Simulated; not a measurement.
## AlN (F-43m): Ti_Al, q = 0

Aim: the structure, spin and electronic states of Ti_Al in AlN (F-43m) with charge 0. The model is a cell of 54 host atoms with 1 Al taken out and 1 Ti put in.

Calculated with an electronic-structure code; plane-wave PAW DFT, r2SCAN; relaxation and single points of a defect supercell.

## 1. The starting structure

The cell holds 54 atoms: 26 Al, 27 N and 1 Ti. Its edges and angles: a = 9.269 Å, b = 9.269 Å, c = 9.269 Å, α = 60.0°, β = 60.0°, γ = 60.0°. It derives from AlN (space group F-43m). Nearest the centre at fractional (0.333, 0.667, 0.667): Ti35 at 0.00 Å, N34 at 1.89 Å, N30 at 1.89 Å, N18 at 1.89 Å, N36 at 1.89 Å, Al23 at 3.09 Å, Al31 at 3.09 Å, Al5 at 3.09 Å.

Coordinates:

```xyz
54
Lattice="0.0000 6.5542 6.5542 6.5542 0.0000 6.5542 6.5542 6.5542 0.0000" Properties=species:S:1:pos:R:3 pbc="T T T"
Al    0.0000    0.0000    0.0000
N     1.0924    1.0924    1.0924
Al    2.1847    2.1847    0.0000
N     3.2771    3.2771    1.0924
Al    4.3695    4.3695    0.0000
N     5.4618    5.4618    1.0924
Al    2.1847    0.0000    2.1847
N     3.2771    1.0924    3.2771
Al    4.3695    2.1847    2.1847
N     5.4618    3.2771    3.2771
Al    6.5542    4.3695    2.1847
N     7.6466    5.4618    3.2771
Al    4.3695    0.0000    4.3695
N     5.4618    1.0924    5.4618
Al    6.5542    2.1847    4.3695
N     7.6466    3.2771    5.4618
Al    8.7389    4.3695    4.3695
N     9.8313    5.4618    5.4618
Al    0.0000    2.1847    2.1847
N     1.0924    3.2771    3.2771
Al    2.1847    4.3695    2.1847
N     3.2771    5.4618    3.2771
Al    4.3695    6.5542    2.1847
N     5.4618    7.6466    3.2771
Al    2.1847    2.1847    4.3695
N     3.2771    3.2771    5.4618
Al    4.3695    4.3695    4.3695
N     5.4618    5.4618    5.4618
Al    6.5542    6.5542    4.3695
N     7.6466    7.6466    5.4618
Al    4.3695    2.1847    6.5542
N     5.4618    3.2771    7.6466
Al    6.5542    4.3695    6.5542
N     7.6466    5.4618    7.6466
Ti    8.7389    6.5542    6.5542
N     9.8313    7.6466    7.6466
Al    0.0000    4.3695    4.3695
N     1.0924    5.4618    5.4618
Al    2.1847    6.5542    4.3695
N     3.2771    7.6466    5.4618
Al    4.3695    8.7389    4.3695
N     5.4618    9.8313    5.4618
Al    2.1847    4.3695    6.5542
N     3.2771    5.4618    7.6466
Al    4.3695    6.5542    6.5542
N     5.4618    7.6466    7.6466
Al    6.5542    8.7389    6.5542
N     7.6466    9.8313    7.6466
Al    4.3695    4.3695    8.7389
N     5.4618    5.4618    9.8313
Al    6.5542    6.5542    8.7389
N     7.6466    7.6466    9.8313
Al    8.7389    8.7389    8.7389
N     9.8313    9.8313    9.8313
```

Screening for the image-charge correction: ε∞ = 4.64, ε0 = 8.51, computed on the host (DFPT, PBEsol, on the r2SCAN cell), and a cell off the functional's own equilibrium shifts the ionic part.

The cell's shortest repeat is 9.3 Å.

The run is spin-polarised, with the moment locked to 1 μB.

## 2. Relaxation, r2SCAN

Each atom starts 0.05 Å or so off its site in a random direction: a symmetric start keeps its symmetry, and would miss off-centre moves and Jahn–Teller distortions. Forces are taken at one point at (¼, ¼, ¼). The electron count is odd, so at least one spin is unpaired; this run locks the moment at 1 μB.

The input, q0_M1.relax/input.yaml:

```yaml
crystal:
  lattice:
    - [0.0, 6.55418986, 6.55418986]
    - [6.55418986, 0.0, 6.55418986]
    - [6.55418986, 6.55418986, 0.0]
  atoms:
    - { symbol: Al, position: [0.0, 0.0, 0.0] }
    - { symbol: "N", position: [0.08333333, 0.08333333, 0.08333333] }
    - { symbol: Al, position: [0.0, 0.0, 0.33333333] }
    - { symbol: "N", position: [0.08333333, 0.08333333, 0.41666667] }
    - { symbol: Al, position: [0.0, 0.0, 0.66666667] }
    - { symbol: "N", position: [0.08333333, 0.08333333, 0.75] }
    - { symbol: Al, position: [0.0, 0.33333333, 0.0] }
    - { symbol: "N", position: [0.08333333, 0.41666667, 0.08333333] }
    - { symbol: Al, position: [0.0, 0.33333333, 0.33333333] }
    - { symbol: "N", position: [0.08333333, 0.41666667, 0.41666667] }
    - { symbol: Al, position: [0.0, 0.33333333, 0.66666667] }
    - { symbol: "N", position: [0.08333333, 0.41666667, 0.75] }
    - { symbol: Al, position: [0.0, 0.66666667, 0.0] }
    - { symbol: "N", position: [0.08333333, 0.75, 0.08333333] }
    - { symbol: Al, position: [0.0, 0.66666667, 0.33333333] }
    - { symbol: "N", position: [0.08333333, 0.75, 0.41666667] }
    - { symbol: Al, position: [0.0, 0.66666667, 0.66666667] }
    - { symbol: "N", position: [0.08333333, 0.75, 0.75] }
    - { symbol: Al, position: [0.33333333, 0.0, 0.0] }
    - { symbol: "N", position: [0.41666667, 0.08333333, 0.08333333] }
    - { symbol: Al, position: [0.33333333, 0.0, 0.33333333] }
    - { symbol: "N", position: [0.41666667, 0.08333333, 0.41666667] }
    - { symbol: Al, position: [0.33333333, 0.0, 0.66666667] }
    - { symbol: "N", position: [0.41666667, 0.08333333, 0.75] }
    - { symbol: Al, position: [0.33333333, 0.33333333, 0.0] }
    - { symbol: "N", position: [0.41666667, 0.41666667, 0.08333333] }
    - { symbol: Al, position: [0.33333333, 0.33333333, 0.33333333] }
    - { symbol: "N", position: [0.41666667, 0.41666667, 0.41666667] }
    - { symbol: Al, position: [0.33333333, 0.33333333, 0.66666667] }
    - { symbol: "N", position: [0.41666667, 0.41666667, 0.75] }
    - { symbol: Al, position: [0.33333333, 0.66666667, 0.0] }
    - { symbol: "N", position: [0.41666667, 0.75, 0.08333333] }
    - { symbol: Al, position: [0.33333333, 0.66666667, 0.33333333] }
    - { symbol: "N", position: [0.41666667, 0.75, 0.41666667] }
    - { symbol: Ti, position: [0.33333333, 0.66666667, 0.66666667], spin: 1.0 }
    - { symbol: "N", position: [0.41666667, 0.75, 0.75] }
    - { symbol: Al, position: [0.66666667, 0.0, 0.0] }
    - { symbol: "N", position: [0.75, 0.08333333, 0.08333333] }
    - { symbol: Al, position: [0.66666667, 0.0, 0.33333333] }
    - { symbol: "N", position: [0.75, 0.08333333, 0.41666667] }
    - { symbol: Al, position: [0.66666667, 0.0, 0.66666667] }
    - { symbol: "N", position: [0.75, 0.08333333, 0.75] }
    - { symbol: Al, position: [0.66666667, 0.33333333, 0.0] }
    - { symbol: "N", position: [0.75, 0.41666667, 0.08333333] }
    - { symbol: Al, position: [0.66666667, 0.33333333, 0.33333333] }
    - { symbol: "N", position: [0.75, 0.41666667, 0.41666667] }
    - { symbol: Al, position: [0.66666667, 0.33333333, 0.66666667] }
    - { symbol: "N", position: [0.75, 0.41666667, 0.75] }
    - { symbol: Al, position: [0.66666667, 0.66666667, 0.0] }
    - { symbol: "N", position: [0.75, 0.75, 0.08333333] }
    - { symbol: Al, position: [0.66666667, 0.66666667, 0.33333333] }
    - { symbol: "N", position: [0.75, 0.75, 0.41666667] }
    - { symbol: Al, position: [0.66666667, 0.66666667, 0.66666667] }
    - { symbol: "N", position: [0.75, 0.75, 0.75] }
  host:
    repeats: [3, 3, 3]
    atoms:
      - { symbol: Al, position: [0.0, 0.0, 0.0] }
      - { symbol: "N", position: [0.25, 0.25, 0.25] }
basis:
  ecutwfc: 500
  xc_grid: 2
hamiltonian:
  xc: r2scan
  pseudopotentials: { kind: paw, paw: { folder: soft_1 } }
kpoints:
  mp_grid: { grid: [1, 1, 1], shift: [0.25, 0.25, 0.25] }
magnetization:
  spin_polarized: true
  initial_magnetization: 1
  spin_locking: { lock_magnetization: hard }
scf:
  occupations: { method: fixed }
  max_iter: 60
output:
  forces: true
  charged_corrections:
    epsilon: 4.64
    static_epsilon: 8.51
    defect_position: [0.333333, 0.666667, 0.666667]
relax:
  f_tol: 0.02
  max_steps: 80
  random_displacement: { amplitude: 0.05, seed: 882 }
checkpoint:
  write: "../q0_M1.relax.run"
  compress: false
  write_wavefunctions: true
  write_every: 100000
```

Started as:

```sh
> dft run input.yaml --threads 4 --pin off --max-ram 7536MiB --backend cpu --events-out ev --progress --plain --runs-dir out
```

Numbers of over 12 decimals in the logs are rounded to 6 here.

Output:

```text
[... repeated set-up lines and file paths are left out, and long positions are rounded to six places ...]
Warning: This run holds its total moment fixed (magnetization.spin_locking.lock_magnetization: hard) and mixes its density by anderson or broyden (scf.mixing.algorithm, typed or taken by auto). [...]
Engine: dft, aarch64-unknown-linux-gnu
Pseudopotentials: kind: paw
Pseudopotential: Al, paw, valence charge 3, recommended cutoff 500 eV (meta_gga), soft_1/Al.paw
Pseudopotential: N, paw, valence charge 5, recommended cutoff 500 eV (meta_gga), soft_1/N.paw
Pseudopotential: Ti, paw, valence charge 12, recommended cutoff 500 eV (meta_gga), soft_1/Ti.paw
Functional definition: r2SCAN
  parameter k0 = 0.174
  parameter k1 = 0.065
  parameter a1 = 4.9479
  exchange = r2scan_x(k0 = k0, k1 = k1, a1 = a1)
  correlation = r2scan_c
Crystal: 54 atoms, lattice volume = 563.102 Å³
Basis set: ecut = 500 eV, 14331 PW (Γ), exchange–correlation on 144×144×144 points (8 copies of the dense FFT grid, shifted against one another)
Bands: 167, of which v1, the nominal top of the filled ones, is band 113 counted from 1 (112 counted from 0)
Symmetry: 1 space group operations
k-points: 1
Non-local potential: Al, projectors of the file, l = 0: 2, l = 1: 2, l = 2: 1
Non-local potential: N, projectors of the file, l = 0: 2, l = 1: 2, l = 2: 1
Non-local potential: Ti, projectors of the file, l = 0: 3, l = 1: 2, l = 2: 3, l = 3: 1
PAW form: soft (Blöchl's): semilocal exchange-correlation on the pseudo side does not see the compensation charge
PAW frozen core: Al, regenerated for the run's functional (the file was generated under x = pbe(κ = 0.804, μ = 0.219515), c = pbe(β = 0.066725))
PAW frozen core: N, regenerated for the run's functional (the file was generated under x = pbe(κ = 0.804, μ = 0.219515), c = pbe(β = 0.066725))
PAW frozen core: Ti, regenerated for the run's functional (the file was generated under x = pbe(κ = 0.804, μ = 0.219515), c = pbe(β = 0.066725))
PAW one-centre angular grid: Al, 302 points (default); XC on 160 Gauss nodes
PAW one-centre angular grid: N, 302 points (default); XC on 160 Gauss nodes
PAW one-centre angular grid: Ti, 590 points (default); XC on 160 Gauss nodes
Initial density: superposition of atomic densities (chi_scale 0.1, normalization cell, long waves kept (reshape's long-wave potential 0.19 eV rms))
Starting moments: Σ|m| = 1 μB on 1 of 54 sites
Initial wavefunctions: pseudopotential atomic-orbital guess
Functional: x = r2scan, c = r2scan; τ floored in thin density (d = 2e-4 eV/Å³)
SCF iter   1: F=—  HF=-27056.100675 eV  |F-HF|=—  |Δ(HF+E_count)|=         —  Δρ=6.82e-2 (↑6.82e-2 ↓6.78e-2)  dr2=1.34e2  dr2_τ=3.65e0  dr2_m=1.98e-1  M=1.000 μB ∫|m|=1.188 μB  β_m=1.20  ethr=3.10e-3  ⟨swp⟩=5.0  Hψ=1060  notcnv=0  defer=100
preconditioner: auto → Resta (q_TF=auto, 2.341 Å⁻¹)  ε∞=3.5  [insulator: Δε(μ)=0.043 eV  Ē_g=14.677 eV  n_scr=112 (ndim 8)  ℏωp=23.1 eV  f_vac=0.000  ε∞_Penn≈3.5]
spin=Collinear: Resta preconditioning applied to the charge; magnetization (m = ρ↑ − ρ↓) channel mixes plain (no charge-response kernel on spin).
SCF iter   2: F=—  HF=-27030.138236 eV  |F-HF|=—  |Δ(HF+E_count)|=    2.60e1  Δρ=3.63e-2 (↑3.60e-2 ↓3.63e-2)  dr2=3.85e1  dr2_τ=2.65e-1  dr2_m=1.01e-2  M=1.000 μB ∫|m|=1.172 μB  β_m=1.20  ethr=3.10e-3  ⟨swp⟩=3.0  Hψ=598  notcnv=0  defer=100  κ⁻¹=1.0e0(r=1)
SCF iter   3: F=—  HF=-27025.402668 eV  |F-HF|=—  |Δ(HF+E_count)|=    4.74e0  Δρ=1.78e-2 (↑1.78e-2 ↓1.78e-2)  dr2=4.40e0  dr2_τ=5.01e-2  dr2_m=7.73e-3  M=1.000 μB ∫|m|=1.164 μB  β_m=1.20  ethr=3.10e-3  ⟨swp⟩=3.0  Hψ=722  notcnv=0  defer=99  κ⁻¹=6.2e-2(r=2)
SCF iter   4: F=—  HF=-27025.960131 eV  |F-HF|=—  |Δ(HF+E_count)|=   5.57e-1  Δρ=1.20e-2 (↑1.20e-2 ↓1.20e-2)  dr2=1.64e0  dr2_τ=2.38e-2  dr2_m=5.83e-4  M=1.000 μB ∫|m|=1.170 μB  β_m=1.20  ethr=1.96e-3  ⟨swp⟩=2.0  Hψ=303  notcnv=0  defer=102  κ⁻¹=5.7e-3(r=3)
SCF iter   5: F=—  HF=-27026.132727 eV  |F-HF|=—  |Δ(HF+E_count)|=   1.73e-1  Δρ=3.21e-3 (↑3.21e-3 ↓1.83e-3)  dr2=9.11e-2  dr2_τ=2.70e-3  dr2_m=1.31e-2  M=1.000 μB ∫|m|=1.181 μB  β_m=1.20  ethr=7.29e-4  ⟨swp⟩=3.0  Hψ=486  notcnv=0  defer=101  κ⁻¹=8.1e-4(r=4)
SCF iter   6: F=—  HF=-27026.150094 eV  |F-HF|=—  |Δ(HF+E_count)|=   1.74e-2  Δρ=1.47e-3 (↑1.47e-3 ↓1.27e-3)  dr2=2.91e-2  dr2_τ=5.01e-4  dr2_m=5.97e-4  M=1.000 μB ∫|m|=1.159 μB  β_m=1.20  ethr=4.05e-5  ⟨swp⟩=3.0  Hψ=529  notcnv=0  defer=105  κ⁻¹=3.3e-4(r=5)
SCF iter   7: F=—  HF=-27026.154579 eV  |F-HF|=—  |Δ(HF+E_count)|=   4.49e-3  Δρ=7.30e-4 (↑7.30e-4 ↓7.11e-4)  dr2=6.10e-3  dr2_τ=1.13e-4  dr2_m=2.32e-5  M=1.000 μB ∫|m|=1.145 μB  β_m=1.20  ethr=1.29e-5  ⟨swp⟩=4.0  Hψ=477  notcnv=0  defer=105  κ⁻¹=4.0e-5(r=6)
SCF iter   8: F=—  HF=-27026.155481 eV  |F-HF|=—  |Δ(HF+E_count)|=   9.01e-4  Δρ=4.39e-4 (↑4.39e-4 ↓4.03e-4)  dr2=2.16e-3  dr2_τ=3.20e-5  dr2_m=5.14e-5  M=1.000 μB ∫|m|=1.144 μB  β_m=1.20  ethr=2.71e-6  ⟨swp⟩=2.0  Hψ=569  notcnv=0  defer=105  κ⁻¹=1.2e-5(r=7)
SCF iter   9: F=—  HF=-27026.156306 eV  |F-HF|=—  |Δ(HF+E_count)|=   8.25e-4  Δρ=1.31e-4 (↑1.31e-4 ↓1.03e-4)  dr2=1.98e-4  dr2_τ=2.23e-6  dr2_m=5.17e-6  M=1.000 μB ∫|m|=1.144 μB  β_m=1.20  ethr=9.59e-7  ⟨swp⟩=2.0  Hψ=471  notcnv=0  defer=105  κ⁻¹=9.2e-7(r=8)
[...]
relax step   8: F+E_penalty+E_count = -27027.98046415 eV  Δ(F+E_penalty+E_count) = -2.279e-4 eV  max|allowed force component| = 2.549e-2 eV/Å  Δτ_max = 0.0030 Å  (8 SCF iters, accepted)
relax step   9: F+E_penalty+E_count = -27027.98058102 eV  Δ(F+E_penalty+E_count) = -1.169e-4 eV  max|allowed force component| = 2.780e-2 eV/Å  Δτ_max = 0.0030 Å  (8 SCF iters, accepted)
relax step  10: F+E_penalty+E_count = -27027.98081396 eV  Δ(F+E_penalty+E_count) = -2.329e-4 eV  max|allowed force component| = 2.975e-2 eV/Å  Δτ_max = 0.0094 Å  (12 SCF iters, accepted)
relax step  11: F+E_penalty+E_count = -27027.98110552 eV  Δ(F+E_penalty+E_count) = -2.916e-4 eV  max|allowed force component| = 2.114e-2 eV/Å  Δτ_max = 0.0162 Å  (9 SCF iters, dr2 threshold 8.85e-7 eV, accepted)
[...]
relax step  12: F+E_penalty+E_count = -27027.98132962 eV  Δ(F+E_penalty+E_count) = -2.241e-4 eV  max|allowed force component| = 1.251e-2 eV/Å  Δτ_max = 0.0184 Å  (13 SCF iters, accepted)
NSCF: frozen V_eff on 1 k-points
the band table was solved once a step of the walk had ended and its energy, with any forces and stress, was formed, with the checks that follow a solve (1910 applications of the Hamiltonian). They found nothing against the state; [...]
iter 1 solved again at ethr=3.72e-12 eV; its pass at ethr=3.10e-3 eV (dr2=8.37e-9 eV) is discarded
SCF iter   1: F=—  HF=-27027.981330 eV  |F-HF|=—  |Δ(HF+E_count)|=         —  Δρ=1.19e-6 (↑1.19e-6 ↓9.37e-7)  dr2=8.36e-9  dr2_τ=1.94e-10  dr2_m=3.15e-10  M=1.000 μB ∫|m|=1.143 μB  β_m=1.20  ethr=3.72e-12  ⟨swp⟩=1.0  Hψ=934  notcnv=0
SCF iter   2: F=-27027.981330 eV  HF=-27027.981330 eV  |F-HF|=7.47e-9  |Δ(HF+E_count)|=   5.82e-9  Δρ=1.01e-6 (↑1.01e-6 ↓7.71e-7)  dr2=6.06e-9  dr2_τ=1.04e-10  dr2_m=1.41e-10  M=1.000 μB ∫|m|=1.143 μB  ethr=3.72e-12  ⟨swp⟩=2.0  Hψ=565  notcnv=0
SCF 13 converged in 2 iterations: F = -27027.981330 eV  dr2 = 6.06e-9
NSCF: frozen V_eff on 1 k-points
the band table was solved once a step of the walk had ended and its energy, with any forces and stress, was formed, with the checks that follow a solve (1280 applications of the Hamiltonian). They found nothing against the state; [...]
SCF converged after 2 iterations
Stability not checked: this state was not tested for a lower state beside it, because the mixer in use, unlike msr1, does not test its closes by its own steps (another_mixer; see scf.mixing.algorithm and scf.lower_state_search)
Magnetization: 1.0000 μB (113.0000 up, 112.0000 down)
Absolute magnetization: 1.1356 μB (∫|ρ↑−ρ↓|, with the PAW one-centre terms)
Spin contamination: 0.0041 ħ² per cell (⟨S²⟩ above its minimum at these occupations)
Per-site moments (μB) at R_I (Å): [(0.000122605, 0.779912), (0.00021049, 0.779697), (0.000141164, 0.780176), [... 51 left out ...]
Free energy (F): -27027.981330 eV
Harris-Foulkes:  -27027.981330 eV  (|F-HF|=7.47e-9)
Internal energy: -27027.981330 eV  (E = F + TS)
E sigma→0 (E₀):  -27027.981330 eV
Fermi energy:    10.717813 (↑ 10.717813, ↓ 6.838528) eV
--- Per-component energies (eV) ---
  E_band       = 129.391338
  E_kinetic    = 4529.655115
  E_local      = -7133.326851  (includes V_loc(G=0)·N_el)
  E_nonlocal   = 1229.540652
  E_hartree    = 2740.640622
  E_xc         = -2677.733292
  E_vxc        = -3312.746120  (∫ρ·V_xc dr)
  E_paw        = -16912.891248  (= ΣΔE_a)
  E_vpaw       = -843.675688  (= ΣTr[D̂ρ^β])
  E_aug_tail   = -0.000202  (compensation charges beyond the density's cutoff)
  E_vtau       = 178.663050  (kinetic-family band-sum trace: ∫τ·v_τ [+ j·A + Jᵃ·Aᵃ] dr)
  E_ewald      = -8801.251608
  E_core_change = -2.614517  (= ΣΔE_core)
  E_smearing   = -0.000000  (= −TS)
  E_closure    = -0.000000  (closes the sum)
  Σ components = -27027.981330   (vs F -27027.981330, Δ=0.00e0)
--- Forces (eV/Å), atoms counted from 1 ---
  atom   1  Al    -0.00513233     0.00043797    -0.00090632
  atom   2  N     -0.00009525     0.00094320     0.00281139
  [... 2 atoms left out ...]
  atom   5  Al    -0.00405421    -0.00226992     0.00423479
  [... 7 atoms left out ...]
  atom  13  Al    -0.00781791     0.00534510     0.00065594
  [... 4 atoms left out ...]
  atom  18  N      0.01259688     0.00536874     0.00663014
  [... 4 atoms left out ...]
  atom  23  Al    -0.00060604    -0.00511747     0.00159881
  [... 6 atoms left out ...]
  atom  30  N     -0.00326279    -0.00208135     0.00421112
  atom  31  Al    -0.00490163    -0.00412671    -0.00368696
  [... 2 atoms left out ...]
  atom  34  N     -0.00620252     0.00095654    -0.01107452
  atom  35  Ti    -0.00364662    -0.00101644    -0.00942287
  atom  36  N      0.00732539    -0.00090910    -0.00657092
  [... 16 atoms left out ...]
  atom  53  Al     0.00322153     0.00151200     0.00088674
  [... 1 atom left out ...]
  max |Σ_I F_I| component: 5.73e-3 eV/Å
--- Band table (eV) ---
  k-point 0 ↑: bands = ["-49.5484", "-25.0263", "-24.8837", "-24.8709", [... 159 left out ...] "18.1678", "18.1837", "18.2546", "18.2658"]
  k-point 0 ↓: bands = ["-48.6394", "-24.7206", "-23.6361", "-23.6080", [... 159 left out ...] "18.2034", "18.2329", "18.2809", "18.3132"]
--- Relaxed structure (12 steps of the walk, 12 accepted, 0 SCFs on fresh bases) ---
  F+E_penalty+E_count = -27027.98132962 eV   max|allowed force component| = 1.251e-2 eV/Å
  atoms:
    - { symbol: Al, position: [-0.000437, -0.000495, 0.000681] }
    - { symbol: N, position: [0.083050, 0.083129, 0.084346] }
    [... 2 atoms left out ...]
    - { symbol: Al, position: [-0.002879, 0.000468, 0.668190] }
    [... 7 atoms left out ...]
    - { symbol: Al, position: [-0.002863, 0.666336, 0.003545] }
    [... 4 atoms left out ...]
    - { symbol: N, position: [0.070244, 0.752278, 0.755814] }
    [... 4 atoms left out ...]
    - { symbol: Al, position: [0.332708, 0.001845, 0.667330] }
    [... 6 atoms left out ...]
    - { symbol: N, position: [0.419032, 0.403653, 0.756013] }
    - { symbol: Al, position: [0.333802, 0.667016, 0.001290] }
    [... 2 atoms left out ...]
    - { symbol: N, position: [0.421599, 0.755021, 0.405486] }
    - { symbol: Ti, position: [0.331957, 0.665743, 0.668118] }
    - { symbol: N, position: [0.421590, 0.754575, 0.752816] }
    [... 16 atoms left out ...]
    - { symbol: Al, position: [0.668754, 0.665808, 0.667184] }
    [... 1 atom left out ...]
```

The job ended after 5.1 min (4 threads of Arm Neoverse V1, shared host; peak memory 1.9 GiB; 20 min of CPU time).

The steps of the relaxation:

| step | energy less that of the first step (eV) | largest force component (eV/Å) |
| --- | --- | --- |
| 1 | 0.0000 | 2.1547 |
| 2 | -1.3503 | 1.0339 |
| 3 | -1.5636 | 1.9067 |
| 4 | -1.7945 | 0.9036 |
| 5 | -1.8073 | 0.8244 |
| 6 | -1.8236 | 0.0406 |
| 7 | -1.8236 | 0.0388 |
| 8 | -1.8238 | 0.0255 |
| 9 | -1.8239 | 0.0278 |
| 10 | -1.8242 | 0.0298 |
| 11 | -1.8245 | 0.0211 |
| 12 | -1.8247 | 0.0125 |

The atoms that moved most (Å, from the sites as typed, ahead of the random displacement, the mean shift of all atoms taken out):

```
atom      dx      dy      dz  length
 N18   0.050  -0.051  -0.066   0.097
 N30  -0.049   0.051  -0.065   0.096
 N34  -0.044  -0.045   0.070   0.094
 N36   0.045   0.047   0.067   0.093
Al17  -0.003  -0.022  -0.019   0.029
Al29  -0.021  -0.001  -0.017   0.027
Al13   0.018   0.001  -0.016   0.024
Al25   0.002   0.018  -0.016   0.024
```

The largest force component ends at 0.0125 eV/Å, within the tolerance of 0.02 eV/Å. The energy fell by 1.82 eV, counted from the randomly displaced start.

Neighbours of Ti35 at the end:

```
atom  distance (Å)
 N18         1.981
 N30         1.984
 N34         1.988
 N36         1.992
Al31         3.103
 Al5         3.103
Al33         3.103
Al13         3.106
Al47         3.107
Al25         3.108
Al17         3.109
Al29         3.109
Al23         3.115
Al21         3.116
Al51         3.118
Al53         3.118
```

(Part 1 of 2 ends here.)

[Logs are printed without paths, hosts, clocks, repeated set-up lines and the standing remarks that a program may print on its own settings, such as how far it seeks lower states.]

[Hosts, paths, dates, database ids (printed as entryN), source tags and the programs' standing remarks are cut or masked in the printed files.]

[A defect's name tells the site on which it was built; relaxed atoms can leave that site.]

[For some hosts the program warned that the k-mesh of the response run may be too coarse for force constants and the static dielectric constant; such warnings are not shown here.]
